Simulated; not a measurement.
# KF (Fm-3m): Ba_K, q = +1, part 2 of 2

How does the lattice of KF (Fm-3m) respond to Ba_K at charge +1, and which states lie at the filling edge? The model is a cell of 54 host atoms with 1 K taken out and 1 Ba put in.

Plane-wave PAW DFT, PBEsol and HSE06; relaxation and single points of a defect supercell at fixed charge in a uniform background.

So far: The starting structure; Geometry, PBEsol.

## (3) Geometry, HSE06

Level of this step: plane-wave PAW DFT, HSE06; relaxation of all atoms of a supercell at fixed charge in a uniform background; PAW set soft_1.

A change of functional changes the forces, most of all where a carrier localises, so the structure is relaxed again under HSE06.

The sampling is now the zone centre alone.

qp1.hrelax/input.yaml

```yaml
crystal:
  checkpoint: "../qp1.relax.run"
  host: checkpoint
total_charge: 1
basis:
  ecutwfc: 420
  xc_grid: 2
hamiltonian:
  xc: hse06
  pseudopotentials: { kind: paw, paw: { folder: soft_1 } }
kpoints:
  mp_grid: { grid: [1, 1, 1] }
scf:
  occupations: { method: fixed }
  max_iter: 80
output:
  forces: true
  charged_corrections:
    epsilon: 2.02
    static_epsilon: 6.21
    defect_position: [0.666667, 0.666667, 0.333333]
relax:
  f_tol: 0.03
  max_steps: 40
  escape_saddle: false
checkpoint:
  read: "../qp1.relax.run"
  write: "../qp1.hrelax.run"
  compress: false
  write_wavefunctions: true
  write_every: 100000
```

The run is started by

```bash
dft run input.yaml --threads 4 --pin off --max-ram 14131MiB --backend cpu --events-out ev --progress --plain --runs-dir out
```

Numbers of over 12 decimals in the logs are rounded to 6 here.

The program printed:

```text
[...]
Warning: checkpoint.read: hamiltonian.xc differs: saved pbesol, current hse06; the SCF iterates under this deck's functional from the saved state
crystal.checkpoint: the structure is that of <dir>, a `relax` run, at its step 4: its result, under pbesol at a charge of 1 e; 54 atoms read, 0 with a starting moment; this deck's functional is hse06; crystal.structure_sha256 for this input is
exact exchange: scf.exx.singularity resolves to wigner_seitz, which cuts the screened interaction at the faces of the exchange supercell's Wigner-Seitz cell, so that each pair interacts once, at the shortest of its separations (the periodic images that this [...]
[...]
davidson cushion auto → on  (no smearing: the cushion is to keep the highest requested band from converging to the state above it; pin scf.eigensolver.cushion to override)
Crystal: 54 atoms, lattice volume = 1009.949 Å³
Basis set: ecut = 420 eV, 19795 PW (Γ), exchange–correlation on 160×160×160 points (8 copies of the dense FFT grid, shifted against one another)
Bands: 270, of which v1, the nominal top of the filled ones, is band 216 counted from 1 (215 counted from 0)
Symmetry: 1 space group operations
[...]
k-points: 1
[...]
SCF iter   7: F=-67836.640580 eV  HF=-67836.640580 eV  |F-HF|=1.47e-7  |Δ(HF+E_count)|=   4.63e-8  Δρ=4.29e-6  dr2=5.33e-8  ethr=1.49e-10  ⟨swp⟩=5.0  Hψ=720  notcnv=0  defer=1
SCF 1 converged in 7 iterations: F = -67836.640580 eV  dr2 = 5.33e-8
[...]
Exchange kernel: α = 0.2500, screened, ω = 0.2079 Å⁻¹, Wigner–Seitz truncation, v(0) = 920.7640 eV·Å³, q-mesh 1×1×1, nearest image of the exchange supercell L = 11.26 Å, pair-density grid 45×45×45, without the augmentation charges, whose exchange is taken in [...]
Frozen-core exchange: fock
[...]
SCF iter   1: F=—  HF=-67859.643341 eV  |F-HF|=—  |Δ(HF+E_count)|=         —  Δρ=7.43e-3  dr2=7.16e-1  ethr=7.62e-5  ⟨swp⟩=6.0  Hψ=1490  notcnv=0
eigensolver tolerance schedule calibrated: the retry pair's looser diagonalisation under-reported the residual by θ = 0.49 (0.16/decade); [...]
SCF iter   2: F=—  HF=-67859.456007 eV  |F-HF|=—  |Δ(HF+E_count)|=   1.87e-1  Δρ=5.78e-3  dr2=1.20e-1  ethr=6.00e-5  ⟨swp⟩=4.0  Hψ=869  notcnv=0
[...]
SCF iter   7: F=-67859.507669 eV  HF=-67859.507675 eV  |F-HF|=5.33e-6  |Δ(HF+E_count)|=   8.11e-4  Δρ=4.56e-5  dr2=2.34e-5  ethr=4.46e-9  ⟨swp⟩=5.0  Hψ=1096  notcnv=0
SCF 2 stopped early in 7 iterations: F = -67859.507669 eV  dr2 = 2.34e-5
  Residual-converged pass: ⟨swp⟩=3.0  Hψ=666  notcnv=0  max |occ|·‖R‖ = 5.9e-6 eV (tolerance 6.7e-6 eV)  dr2=2.33e-5  dr2_onsite=1.36e-6  max |Δocc| = 0.0e0
hybrid outer 1: dexx = +1.044e-1 eV, tail = 1.90e-4 eV
SCF iter   1: F=—  HF=-67859.508917 eV  |F-HF|=—  |Δ(HF+E_count)|=         —  Δρ=9.27e-5  dr2=5.83e-5  ethr=2.20e-7  ⟨swp⟩=4.0  Hψ=698  notcnv=0
[...]
SCF iter   4: F=-67859.508902 eV  HF=-67859.508902 eV  |F-HF|=5.56e-8  |Δ(HF+E_count)|=   9.71e-9  Δρ=3.10e-6  dr2=6.06e-8  ethr=2.49e-11  ⟨swp⟩=4.0  Hψ=829  notcnv=0
SCF 3 converged in 4 iterations: F = -67859.508902 eV  dr2 = 6.06e-8
[...]
hybrid outer 2: dexx = +2.150e-6 eV, tail = 1.80e-7 eV, Δε = 1.97e-3 eV (about 6.71e-5 eV left of the loop's levels), ΔF = 2.31e-3 eV/Å (tail 2.67e-4)
relax step   1: F+E_penalty+E_count = -67859.50890230 eV  Δ(F+E_penalty+E_count) = +0.000e0 eV  max|allowed force component| = 4.413e-2 eV/Å  Δτ_max = 0.0000 Å  (18 SCF iters, accepted)
[...]
relax step   2: F+E_penalty+E_count = -67859.50767922 eV  Δ(F+E_penalty+E_count) = +1.223e-3 eV  max|allowed force component| = 6.973e-2 eV/Å  Δτ_max = 0.0195 Å  (12 SCF iters, rejected (line search))
[...]
relax step   3: F+E_penalty+E_count = -67859.51026664 eV  Δ(F+E_penalty+E_count) = -1.364e-3 eV  max|allowed force component| = 3.324e-3 eV/Å  Δτ_max = 0.0081 Å  (10 SCF iters, accepted)
hybrid SCF converged: 2 outer / 10 inner (+0 warm-up), last move |dexx| = 2.05e-6 eV, tail = 3.96e-8 eV
Stability not checked: this state was not tested for a lower state beside it, because the functional holds exact exchange (a hybrid, or Hartree-Fock), whose exchange loop this test does not read (fock_operator; see scf.lower_state_search)
Free energy (F): -67859.510267 eV
[...]
Internal energy: -67859.510267 eV  (E = F + TS)
E sigma→0 (E₀):  -67859.510267 eV
Fermi energy:    0.279870 eV
[...]
--- Forces (eV/Å), atoms counted from 1 ---
  atom   1  K     -0.00038791    -0.00060232     0.00249248
  atom   2  F     -0.00164098     0.00170054    -0.00021871
  [... 10 atoms left out ...]
  atom  13  K      0.00229350     0.00004388     0.00071527
  [... 1 atom left out ...]
  atom  15  K      0.00204813     0.00038610     0.00044494
  [... 12 atoms left out ...]
  atom  28  F     -0.00064205    -0.00021263     0.00201768
  [... 3 atoms left out ...]
  atom  32  F     -0.00013843     0.00245695    -0.00025347
  [... 1 atom left out ...]
  atom  34  F     -0.00124630     0.00013770    -0.00000013
  [... 2 atoms left out ...]
  atom  37  K      0.00059350     0.00011231     0.00067090
  [... 6 atoms left out ...]
  atom  44  F      0.00162836     0.00019535     0.00011469
  [... 1 atom left out ...]
  atom  46  F     -0.00036042    -0.00123915    -0.00016605
  [... 3 atoms left out ...]
  atom  50  F     -0.00035238    -0.00047774    -0.00053456
  atom  51  Ba     0.00012235    -0.00130928    -0.00272085
  [... 3 atoms left out ...]
  max |Σ_I F_I| component: 8.62e-4 eV/Å
--- Charged-cell corrections in eV (Makov–Payne, q = +1.000 e, ε = 6.210) ---
[...]
E_corr1          = +0.333762  (monopole, q²α_M/2εL)
[...]
--- Band table (eV) ---
[...]
guard bands above this table: 25 of the run's 270 bands. The solve was not asked for them (output.publish_guard_bands: true or output.eigenvalues: true publishes all)
--- Relaxed structure (3 steps of the walk, 2 accepted, 0 SCFs on fresh bases) ---
  F+E_penalty+E_count = -67859.51026664 eV   max|allowed force component| = 3.324e-3 eV/Å
  atoms:
    - { symbol: K, position: [-0.000136, 0.000656, -0.000182] }
    - { symbol: F, position: [0.165693, 0.166682, 0.166425] }
    [... 10 atoms left out ...]
    - { symbol: K, position: [0.005880, 0.666530, -0.006224] }
    [... 1 atom left out ...]
    - { symbol: K, position: [0.005891, 0.666555, 0.333830] }
    [... 12 atoms left out ...]
    - { symbol: F, position: [0.504800, 0.505653, 0.494838] }
    [... 3 atoms left out ...]
    - { symbol: F, position: [0.504812, 0.827607, 0.172852] }
    [... 1 atom left out ...]
    - { symbol: F, position: [0.504795, 0.827594, 0.494845] }
    [... 2 atoms left out ...]
    - { symbol: K, position: [0.665828, 0.006628, -0.006189] }
    [... 6 atoms left out ...]
    - { symbol: F, position: [0.826787, 0.505622, 0.172849] }
    [... 1 atom left out ...]
    - { symbol: F, position: [0.826782, 0.505643, 0.494844] }
    [... 3 atoms left out ...]
    - { symbol: F, position: [0.826805, 0.827577, 0.172920] }
    - { symbol: Ba, position: [0.665851, 0.666622, 0.333830] }
    [... 3 atoms left out ...]
```

It took 4.5 min on 4 threads of Arm Neoverse V1, shared host; peak memory 2.2 GiB.

The steps of the relaxation:

```
step  energy less that of the first step (eV)  largest force component (eV/Å)
   1                                   0.0000                          0.0441
   2                                   0.0012                          0.0697
   3                                  -0.0014                          0.0033
```

Relaxation step 2 was tried and not accepted.

The largest force component ends at 0.0033 eV/Å, within the tolerance of 0.03 eV/Å. The energy fell by 0.00 eV.

Neighbours of Ba51 at the end:

```
atom  distance (Å)
 F50         2.563
 F46         2.564
 F44         2.564
 F34         2.564
 F32         2.564
 F28         2.564
 K15         3.829
 K37         3.829
 K39         3.829
 K13         3.829
 K21         3.829
 K47         3.830
  K9         3.830
 K53         3.830
 K45         3.830
 K49         3.830
```

## (4) Levels and charges at this geometry

The energy is taken again at one point at (¼, ¼, ¼), on the same structure. This run also reports how far each state near the gap is spread.

The sampling is now one point at (¼, ¼, ¼).

qp1.hybq/input.yaml

```yaml
crystal:
  checkpoint: "../qp1.hrelax.run"
  host: checkpoint
total_charge: 1
basis:
  ecutwfc: 420
  xc_grid: 2
hamiltonian:
  xc: hse06
  pseudopotentials: { kind: paw, paw: { folder: soft_1 } }
kpoints:
  mp_grid: { grid: [1, 1, 1], shift: [0.25, 0.25, 0.25] }
scf:
  occupations: { method: fixed }
  max_iter: 80
output:
  forces: true
  charged_corrections:
    epsilon: 2.02
    static_epsilon: 6.21
    defect_position: [0.666667, 0.666667, 0.333333]
  eigenvalues: true
  eigenstates: { localisation: true }
  populations: true
checkpoint:
  read: "../qp1.hrelax.run"
  write: "../qp1.hybq.run"
  compress: false
  write_wavefunctions: false
  write_every: 100000
```

The program printed:

```text
[...]
Warning: kpoints.mp_grid.shift: disabling space-group detection — at a shift other than 0 and half a step a hybrid functional's run that is held to the crystal's symmetry can end above its lowest state, and by default nothing tells of it, so the full k-mesh [...]
[...]
Crystal: 54 atoms, lattice volume = 1009.949 Å³
Basis set: ecut = 420 eV, 19795 PW (Γ), exchange–correlation on 160×160×160 points (8 copies of the dense FFT grid, shifted against one another)
Bands: 270, of which v1, the nominal top of the filled ones, is band 216 counted from 1 (215 counted from 0)
Symmetry: 1 space group operations
k-points: 1
[...]
Stability of the state it starts from, as read at its close in the unpolarized treatment: not read, because the functional holds exact exchange (a hybrid, or Hartree-Fock), whose exchange loop this test does not read (fock_operator)
[...]
atom  51  Ba     0.00009484    -0.00130783    -0.00275413
  [... 3 atoms left out ...]
  max |Σ_I F_I| component: 7.58e-5 eV/Å
--- Charged-cell corrections in eV (Makov–Payne, q = +1.000 e, ε = 2.020 of the electrons, 6.210 with the ions) ---
[...]
E_corr1          = +1.026070  (monopole, q²α_M/2εL)
  F Makov-Payne    = n/a  (the rows are of the electrons' constant alone; dft place-levels tells what screens the charge)
[...]
--- Band table (eV) ---
[...]
--- Löwdin populations: 54 sites ---
  site symbol       q [e]
     0      K      8.1244
     1      F      7.8035
  [... 6 atoms left out ...]
     8      K      8.1337
  [... 3 atoms left out ...]
    12      K      8.1337
  [... 1 atom left out ...]
    14      K      8.1344
  [... 12 atoms left out ...]
    27      F      7.7990
  [... 3 atoms left out ...]
    31      F      7.7990
  [... 1 atom left out ...]
    33      F      7.7990
  [... 9 atoms left out ...]
    43      F      7.7990
  [... 1 atom left out ...]
    45      F      7.7990
  [... 3 atoms left out ...]
    49      F      7.7990
    50     Ba      8.0532
  [... 3 atoms left out ...]
  spilling = 0.004450 (of n_electrons = 432.000000)
[key lines of the parts left out:]
Free energy (F): -67859.518880 eV
Fermi energy:    0.255577 eV
```

Elapsed: 4.6 min, on 4 threads; peak memory 2.6 GiB.

In the SCF lines HF is the Harris–Foulkes energy and dr2 the Hartree energy of the density residual, in eV; the loop may stop once dr2 is under the threshold and the program's other checks hold. Hψ counts applications of the Hamiltonian.

Under HSE06 at one point at (¼, ¼, ¼) the largest force component on this structure is 0.00 eV/Å.

States next to the filling edge at the first k-point, on the run's own zero (eigenstates.tsv). The participation number counts the atoms that a state is spread over, of 54; bands count from 0.

```
spin  band  energy (eV)  occupation  participation  largest share on  share
both   210        0.226        2.00           12.0               F52   0.15
both   211        0.226        2.00           12.0               F52   0.15
both   212        0.228        2.00           16.6               F16   0.08
both   213        0.230        2.00           13.1               F20   0.10
both   214        0.256        2.00           16.6               F26   0.08
both   215        0.256        2.00           16.6               F26   0.08
both   216        8.730        0.00           53.4               F28   0.02
both   217        9.947        0.00           10.3              Ba51   0.28
both   218        9.995        0.00            6.4              Ba51   0.36
both   219        9.995        0.00            6.4              Ba51   0.36
both   220       10.148        0.00           36.0              Ba51   0.10
```

Under HSE06 at one point at (¼, ¼, ¼), the highest filled state is spread over 17 of 54 atoms, and the lowest empty one, 8.47 eV above it, is spread over 53 of 54 atoms.

Löwdin populations of the atoms near the centre, and their excess over far atoms of the same element, which can also hold differences between inequivalent host sites (the log counts sites from 0):

```
atom  distance from the centre (Å)  electrons  excess
Ba51                          0.01      8.053       -
 F50                          2.56      7.799  -0.004
 F44                          2.56      7.799  -0.004
 F46                          2.56      7.799  -0.004
 F32                          2.57      7.799  -0.004
 F34                          2.57      7.799  -0.004
 F28                          2.57      7.799  -0.004
 K13                          3.82      8.134   0.008
```

From the caveats of place-levels on the HSE06 run of this state at one point at (¼, ¼, ¼), each cut to its opening words:

- charge +1: how wide its charge is, is not read beside other atoms or cores, and a band state would take no correction
- charge +1: its alignment with the host at atomic sites is doubtful: the cell is too small to show whether the defect's potential has decayed: take a larger one

## (5) Summary of results

- charge: +1
- total moment: none, the run has no spin polarisation
- energy gained in the first finished relaxation of this state as set up: 0.66 eV, from the randomly displaced start
- largest displacement from the ideal sites (HSE06): 0.09 Å, counted against the far atoms
- neighbours of Ba51 (HSE06): F 2.56, F 2.56, F 2.56, F 2.56, F 2.56, F 2.56 Å
- correction by place-levels, image charge and alignment (HSE06): 0.54 eV
- move of Ba51 off its site: 0.00 Å
- highest filled state at the first k-point: spread over 17 of 54 atoms
- lowest empty state at the first k-point: 8.47 eV above it, spread over 53 of 54 atoms

In words: At charge +1 the cell relaxes by 0.66 eV from its start (a figure that depends in part on that start) in its first finished relaxation; after the last one (HSE06) atoms stand up to 0.09 Å from the ideal sites; at the first k-point the highest filled state is spread over 17 of 54 atoms and the lowest empty one lies 8.47 eV above it. place-levels (HSE06) holds charge +1 at 0 μB, and puts (+1/0) at 8.04 eV above the valence top, with a gap of 8.29 eV. The energy fell by 0.663 eV from the randomly displaced start; against the sites as typed, F44 ends farthest off, by 0.10 Å, once the mean shift is taken out. Under HSE06, first to last step the energy falls by 0.001 eV; the largest move, 0.008 Å, is that of F44 and 1 other atom alike. What this leaves open: one k-point off the zone centre stands for the whole zone; spin–orbit coupling, which can matter with heavy atoms, is left out.

[Logs are printed without paths, hosts, clocks, repeated set-up lines and the standing remarks that a program may print on its own settings, such as how far it seeks lower states.]

[Hosts, paths, dates, database ids (printed as entryN), source tags and the programs' standing remarks are cut or masked in the printed files.]

[A defect's name tells the site on which it was built; relaxed atoms can leave that site.]

[For some hosts the program warned that the k-mesh of the response run may be too coarse for force constants and the static dielectric constant; such warnings are not shown here.]
